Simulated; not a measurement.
# Rb2PtC2 (P-3m1): V_Rb, q = −1, part 2 of 2

How does the lattice of Rb2PtC2 (P-3m1) respond to V_Rb at charge −1, and which states lie at the filling edge? The model is a cell of 40 host atoms with 1 Rb taken out.

Plane-wave PAW DFT, PBEsol; relaxation and single points of a defect supercell at fixed charge in a uniform background.

So far: The starting structure; Geometry, PBEsol.

## Step 3: Single point

Level of this step: plane-wave PAW DFT, PBEsol; single point of a charged defect supercell on the structure relaxed with PBEsol.

This run also reports how far each state near the gap is spread.

Contents of qm1.point/input.yaml:

```yaml
crystal:
  checkpoint: "../qm1.relax.run"
  host: checkpoint
total_charge: -1
basis:
  ecutwfc: 420
  xc_grid: 2
hamiltonian:
  xc: pbesol
kpoints:
  mp_grid: { grid: [1, 1, 1], shift: [0.25, 0.25, 0.25] }
scf:
  occupations: { method: fixed }
  max_iter: 60
output:
  forces: true
  eigenvalues: true
  charged_corrections:
    epsilon: [3.53, 3.53, 15.04]
    static_epsilon: [6.22, 6.22, 25.74]
    defect_position: [0.333333, 0.666667, 0.35955]
  eigenstates: { localisation: true }
  populations: true
  band_densities: [{ bands: [v1, v1] }, { bands: [c1, c1] }]
  write_density: true
  write_potential: true
  volumetric_format: npy
  elf: true
checkpoint:
  read: "../qm1.relax.run"
  write: "../qm1.point.run"
  compress: false
  write_wavefunctions: false
  write_every: 100000
```

Run with:

```console
dft run input.yaml --threads 4 --pin off --max-ram 6594MiB --backend cpu --events-out ev --progress --plain --runs-dir out
```

Numbers of over 12 decimals in the logs are rounded to 6 here.

Output:

```text
[...]
crystal.checkpoint: the structure is that of <dir>, a `relax` run, at its step 6: its result, under pbesol at a charge of -1 e; 39 atoms read, 0 with a starting moment; crystal.structure_sha256 for this input is
[...]
Crystal: 39 atoms, lattice volume = 1027.138 Å³
Basis set: ecut = 420 eV, 20021 PW (Γ), exchange–correlation on 144×144×144 points (8 copies of the dense FFT grid, shifted against one another)
Bands: 211, of which v1, the nominal top of the filled ones, is band 172 counted from 1 (171 counted from 0)
Symmetry: 1 space group operations
[...]
k-points: 1
[...]
Stability of the state it starts from, as read at its close in the unpolarized treatment: not read negative (Ritz values of 1 − χ₀K, real part plus size of imaginary part, from 1.1 to 1.1, by its mixing steps under no symmetry)
[...]
SCF iter   1: F=—  HF=-151265.486832 eV  |F-HF|=—  |Δ(HF+E_count)|=         —  Δρ=1.38e-6  dr2=3.90e-8  ethr=3.58e-11  ⟨swp⟩=3.0  Hψ=520  notcnv=0
[...]
SCF iter   2: F=-151265.486832 eV  HF=-151265.486832 eV  |F-HF|=1.75e-9  |Δ(HF+E_count)|=   1.25e-9  Δρ=6.35e-7  dr2=9.10e-9  ethr=1.13e-11  ⟨swp⟩=9.0  Hψ=1249  notcnv=0
SCF 1 converged in 2 iterations: F = -151265.486832 eV  dr2 = 9.10e-9
[...]
SCF converged after 2 iterations
Free energy (F): -151265.486832 eV
[...]
Internal energy: -151265.486832 eV  (E = F + TS)
E sigma→0 (E₀):  -151265.486832 eV
Fermi energy:    5.445672 eV
[...]
--- Forces (eV/Å), atoms counted from 1 ---
  atom   1  Rb    -0.00130481     0.00286388     0.00099507
  atom   2  Rb    -0.00022129    -0.00072881     0.00051193
  [... 8 atoms left out ...]
  atom  11  Rb     0.00169877    -0.00126076     0.00117250
  [... 1 atom left out ...]
  atom  13  C     -0.00076016     0.00039430    -0.00210793
  [... 3 atoms left out ...]
  atom  17  Pt    -0.00025468    -0.00078694     0.00448707
  [... 5 atoms left out ...]
  atom  23  C     -0.00014394     0.00070547    -0.00058088
  [... 3 atoms left out ...]
  atom  27  Pt     0.00015838     0.00038074     0.00253631
  [... 2 atoms left out ...]
  atom  30  Rb    -0.00342568    -0.00038481     0.00127963
  [... 2 atoms left out ...]
  atom  33  C      0.00053597     0.00004707     0.00055071
  atom  34  C      0.00113885    -0.00020141    -0.00196736
  [... 2 atoms left out ...]
  atom  37  Pt     0.00098564     0.00006112     0.00050293
  [... 2 atoms left out ...]
  max |Σ_I F_I| component: 4.91e-6 eV/Å
[...]
F Makov-Payne    = n/a  (the rows are of the electrons' constant alone; dft place-levels tells what screens the charge)
[...]
--- Band table (eV) ---
[...]
--- Löwdin populations: 39 sites ---
  site symbol       q [e]
     0     Rb      8.2587
     1     Rb      8.2735
  [... 8 atoms left out ...]
    10     Rb      8.2560
  [... 1 atom left out ...]
    12      C      4.5722
  [... 3 atoms left out ...]
    16     Pt     18.1111
  [... 5 atoms left out ...]
    22      C      4.5708
  [... 3 atoms left out ...]
    26     Pt     18.1120
  [... 2 atoms left out ...]
    29     Rb      8.2591
  [... 2 atoms left out ...]
    32      C      4.5707
    33      C      4.6010
  [... 2 atoms left out ...]
    36     Pt     18.1107
  [... 2 atoms left out ...]
  spilling = 0.004700 (of n_electrons = 344.000000)
--- Band densities, each state counted as filled ---
  window                                       electrons  max residual (eV)  cut levels
  bands: [v1, v1]                               2.000000             1.8e-9           0
  bands: [c1, c1]                               2.000000             6.3e-5           0
```

Wall time 9.7 s (4 threads of Arm Neoverse V2, shared host); peak memory 1.4 GiB; 36 s of CPU time.

States next to the filling edge at the first k-point, on the run's own zero (eigenstates.tsv). The participation number counts the atoms that a state is spread over, of 39; bands count from 0.

```
spin  band  energy (eV)  occupation  participation  largest share on  share
both   166        5.360        2.00           14.6               Pt3   0.12
both   167        5.378        2.00           20.6              Pt37   0.09
both   168        5.401        2.00           15.5              Pt17   0.13
both   169        5.405        2.00           20.5              Pt27   0.09
both   170        5.429        2.00           17.4              Pt27   0.10
both   171        5.446        2.00           15.6              Pt37   0.13
both   172        7.548        0.00           24.2               Pt3   0.08
both   173        7.594        0.00           25.6              Pt12   0.07
both   174        7.655        0.00           26.5              Pt32   0.08
both   175        7.797        0.00           30.0              Pt32   0.07
both   176        7.933        0.00           29.1              Pt22   0.08
```

Under PBEsol at one point at (¼, ¼, ¼), the highest filled state is spread over 16 of 39 atoms, and the lowest empty one, 2.10 eV above it, is spread over 24 of 39 atoms.

Valence electrons by atom (Löwdin), nearest atoms first, with the excess over far atoms of the same element, which can also hold differences between inequivalent host sites (the log counts sites from 0):

```
atom  distance from the centre (Å)  electrons  excess
 C33                          3.21      4.571  -0.019
 C13                          3.22      4.572  -0.017
 C23                          3.22      4.571  -0.019
Pt17                          3.42     18.111  -0.002
Pt27                          3.42     18.112  -0.001
Pt37                          3.43     18.111  -0.003
Rb11                          3.52      8.256  -0.018
 Rb1                          3.53      8.259  -0.015
```

Smooth density of the highest filled band in the ab plane at fractional z = 0.363, through the centre, with atoms of Rb and C within 0.45 Å of it.

Ten even steps from '_' (0.00 × 1e-3 Å⁻³) to '@' (7.34 × 1e-3 Å⁻³), each cell a mean:
```
__________________________..--==::__________________________
________________________..--==--..__________________________
________________________..::::..____________________________
____________________________________________________________
____________________________________________________________
____________________________________________________________
____________________________________________________________
____________________________________________________________
______..____________________........________________________
__..::::..________________..--==--__________________________
__--==::..______________::==%%##::__....____________________
..==--::______________..==##@@::::==--::..__________..::::__
__::..______________..::----..**@@**--..__________..::====..
______________________..____--##**==::____________..--==--__
__________________________..----::..______________..::..____
__________________________........__________________________
____________________________________________________________
____________________________________________________________
____________________________________________________________
__________________________________....______________________
______________________________..::::..______________________
____________________________..--==--..______________________
..__________________________::==--..________________________
__________________________________________________________..
```
Columns run along a (10.7 Å), rows up along b (10.7 Å). Atoms in or near the plane, at fractional coordinates: Rb at (0.33, 0.17), C at (0.00, 0.00), Rb at (0.83, 0.17), Rb at (0.83, 0.67).

Smooth density of the lowest empty band in the ab plane at fractional z = 0.363, through the centre, with atoms of Rb and C within 0.45 Å of it.

Ten even steps from '_' (0.00 × 1e-2 Å⁻³) to '@' (2.22 × 1e-2 Å⁻³), each cell a mean:
```
**@@++--::........::::::::..__..::::::..........::::--==++..
------::..................____................::::::::::____
......................____________....................______
........________________________________..........__________
____________________________________________________________
____________________________________________________________
____________________________________________________________
____________________________________________________________
____________________________________________________________
__....______________________________________________________
......______________________________________________________
____________________________________________________________
____________________________________________________________
____________________________________________________________
____________________________________________________________
____________________________________________________________
____________________________________________________________
____________________________________________________________
______________________....__________________________________
____________________....__________________________....______
________________..::..________________________..::::________
..____....________..______....______......______..____......
....----::..__________..::::..____::::::..__________..::--==
--@@%%==::....__....::::----..__::----::..........::::==####
```
Columns run along a (10.7 Å), rows up along b (10.7 Å). Atoms in or near the plane, at fractional coordinates: Rb at (0.33, 0.17), C at (0.00, 0.00), Rb at (0.83, 0.17), Rb at (0.83, 0.67).

ELF in the ab plane at fractional z = 0.363, through the centre, with atoms of Rb and C within 0.45 Å of it. It is the smooth field of the valence electrons, not physical close to the nuclei.

Ten even steps from '0' (0.00) to '9' (0.86), each cell a mean:
```
887410000014689975310000025888
864200000124677653100000135788
431000000123444321000000124555
000000000012222100000000001111
000000000001110000000000123321
000000000000000000000003789985
000000000000000000000049988995
011110000000000011110289516982
233321000000011234310498459820
665431000000124566520599997213
887531000001357898620389841257
997421000012579998520133102589
975310000024689986410000024799
753100000124688764200000135788
321000000123455432100000123454
000000000001111100000000011111
000000000123321000000000023321
100000003789984000000003689985
000000049988995000100048988995
012210289516982012210289516982
245410498459821244310498459830
777520599997214676520599997214
888620389841257998520389841258
788610133102579997510133102688
```
Columns run along a (10.7 Å), rows up along b (10.7 Å). Atoms in or near the plane, at fractional coordinates: Rb at (0.33, 0.17), C at (0.00, 0.00), Rb at (0.83, 0.17), Rb at (0.83, 0.67).

## Step 4: Summary of results

```yaml
charge: −1
total_moment: none, the run has no spin polarisation
energy_gained_in_the_first_finished_relaxation_of_this_state_as_set_up: 0.91 eV, from the randomly displaced start
largest_displacement_from_the_ideal_sites: 0.36 Å
atoms_nearest_to_the_centre: C 3.21, C 3.22, C 3.22, Pt 3.42, Pt 3.42, Pt 3.43 Å
highest_filled_state_at_the_first_k_point: spread over 16 of 39 atoms
lowest_empty_state_at_the_first_k_point: 2.10 eV above it, spread over 24 of 39 atoms
```

What this shows: At charge −1 the cell relaxes by 0.91 eV from its start (a figure that depends in part on that start) in its first finished relaxation; after the last one (PBEsol) atoms stand up to 0.36 Å from the ideal sites; at the first k-point the highest filled state is spread over 16 of 39 atoms and the lowest empty one lies 2.10 eV above it. The energy fell by 0.905 eV from the randomly displaced start; against the sites as typed, Rb11 ends farthest off, by 0.36 Å, once the mean shift is taken out. Keep in mind: one k-point off the zone centre stands for the whole zone; PBEsol makes the gap too small and tends to spread out bound carriers; spin–orbit coupling, which can matter with heavy atoms, is left out.

[Logs are printed without paths, hosts, clocks, repeated set-up lines and the standing remarks that a program may print on its own settings, such as how far it seeks lower states.]

[Hosts, paths, dates, database ids (printed as entryN), source tags and the programs' standing remarks are cut or masked in the printed files.]

[A defect's name tells the site on which it was built; relaxed atoms can leave that site.]

[For some hosts the program warned that the k-mesh of the response run may be too coarse for force constants and the static dielectric constant; such warnings are not shown here.]
